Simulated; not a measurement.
Records of electronic-structure calculations.

**Quasi-harmonic thermodynamics of NaCl (Fm-3m)**

Symmetry: Fm-3m, No. 225, cubic system. Conventional cell: a = 5.602 Å, b = 5.602 Å, c = 5.602 Å, α = 90.00°, β = 90.00°, γ = 90.00°. Nearest to Na lie 6 Cl at 2.80 Å. Cl has 6 Na at 2.80 Å nearest. Farther neighbours and most contacts between anions are not listed.

* method: DFT PBEsol, scalar-relativistic, plane waves, PAW
* program: unnamed code
* settings of one run: cutoff 487.2 eV, 8×8×8 k-mesh, fixed occupations, highest temperature 800 K, menu sort converge, 4×4×4 q-mesh
* cost: 8 runs, 23 min in all on 4 threads of Arm Neoverse V2, shared host (the runs of this entry)
* notes: The database entry behind the starting cell differs from later determinations by our own check (an axis about 0.4 % short against later determinations). The program’s warnings: thermal expansion settings.
* settings of these figures: PBEsol, 487.2 eV, k 8×8×8, q 4×4×4
* volume expansion coefficient at 298 K: 149.3 1e-6/K
* C_P at 298 K: 25.93 J/mol-atom/K
* entropy at 298 K: 37.87 J/mol-atom/K
* isothermal bulk modulus at 298 K: 20.51 GPa
* Grüneisen parameter at 298 K: 1.757
* volume at 298 K: 22.92 Å³/atom
* principal linear expansion coefficients at 298 K: 49.77, 49.77, 49.77 1e-6/K

Near room temperature NaCl expands by 149 × 10⁻⁶/K in volume by PBEsol, with C_P = 25.9 J/(mol K) per mole of atoms and B_T = 20.5 GPa. Between 298.15 and 700 K the bulk modulus falls by 68 % and the Grüneisen parameter grows; in this range the quasi-harmonic approximation, which lacks anharmonicity at fixed volume, tends to overshoot.

[Hosts, paths, dates, database ids (printed as entryN), source tags and the programs' standing remarks are cut or masked in the printed files.]

[A step with changed settings may run another functional than the one named; its input shows which.]
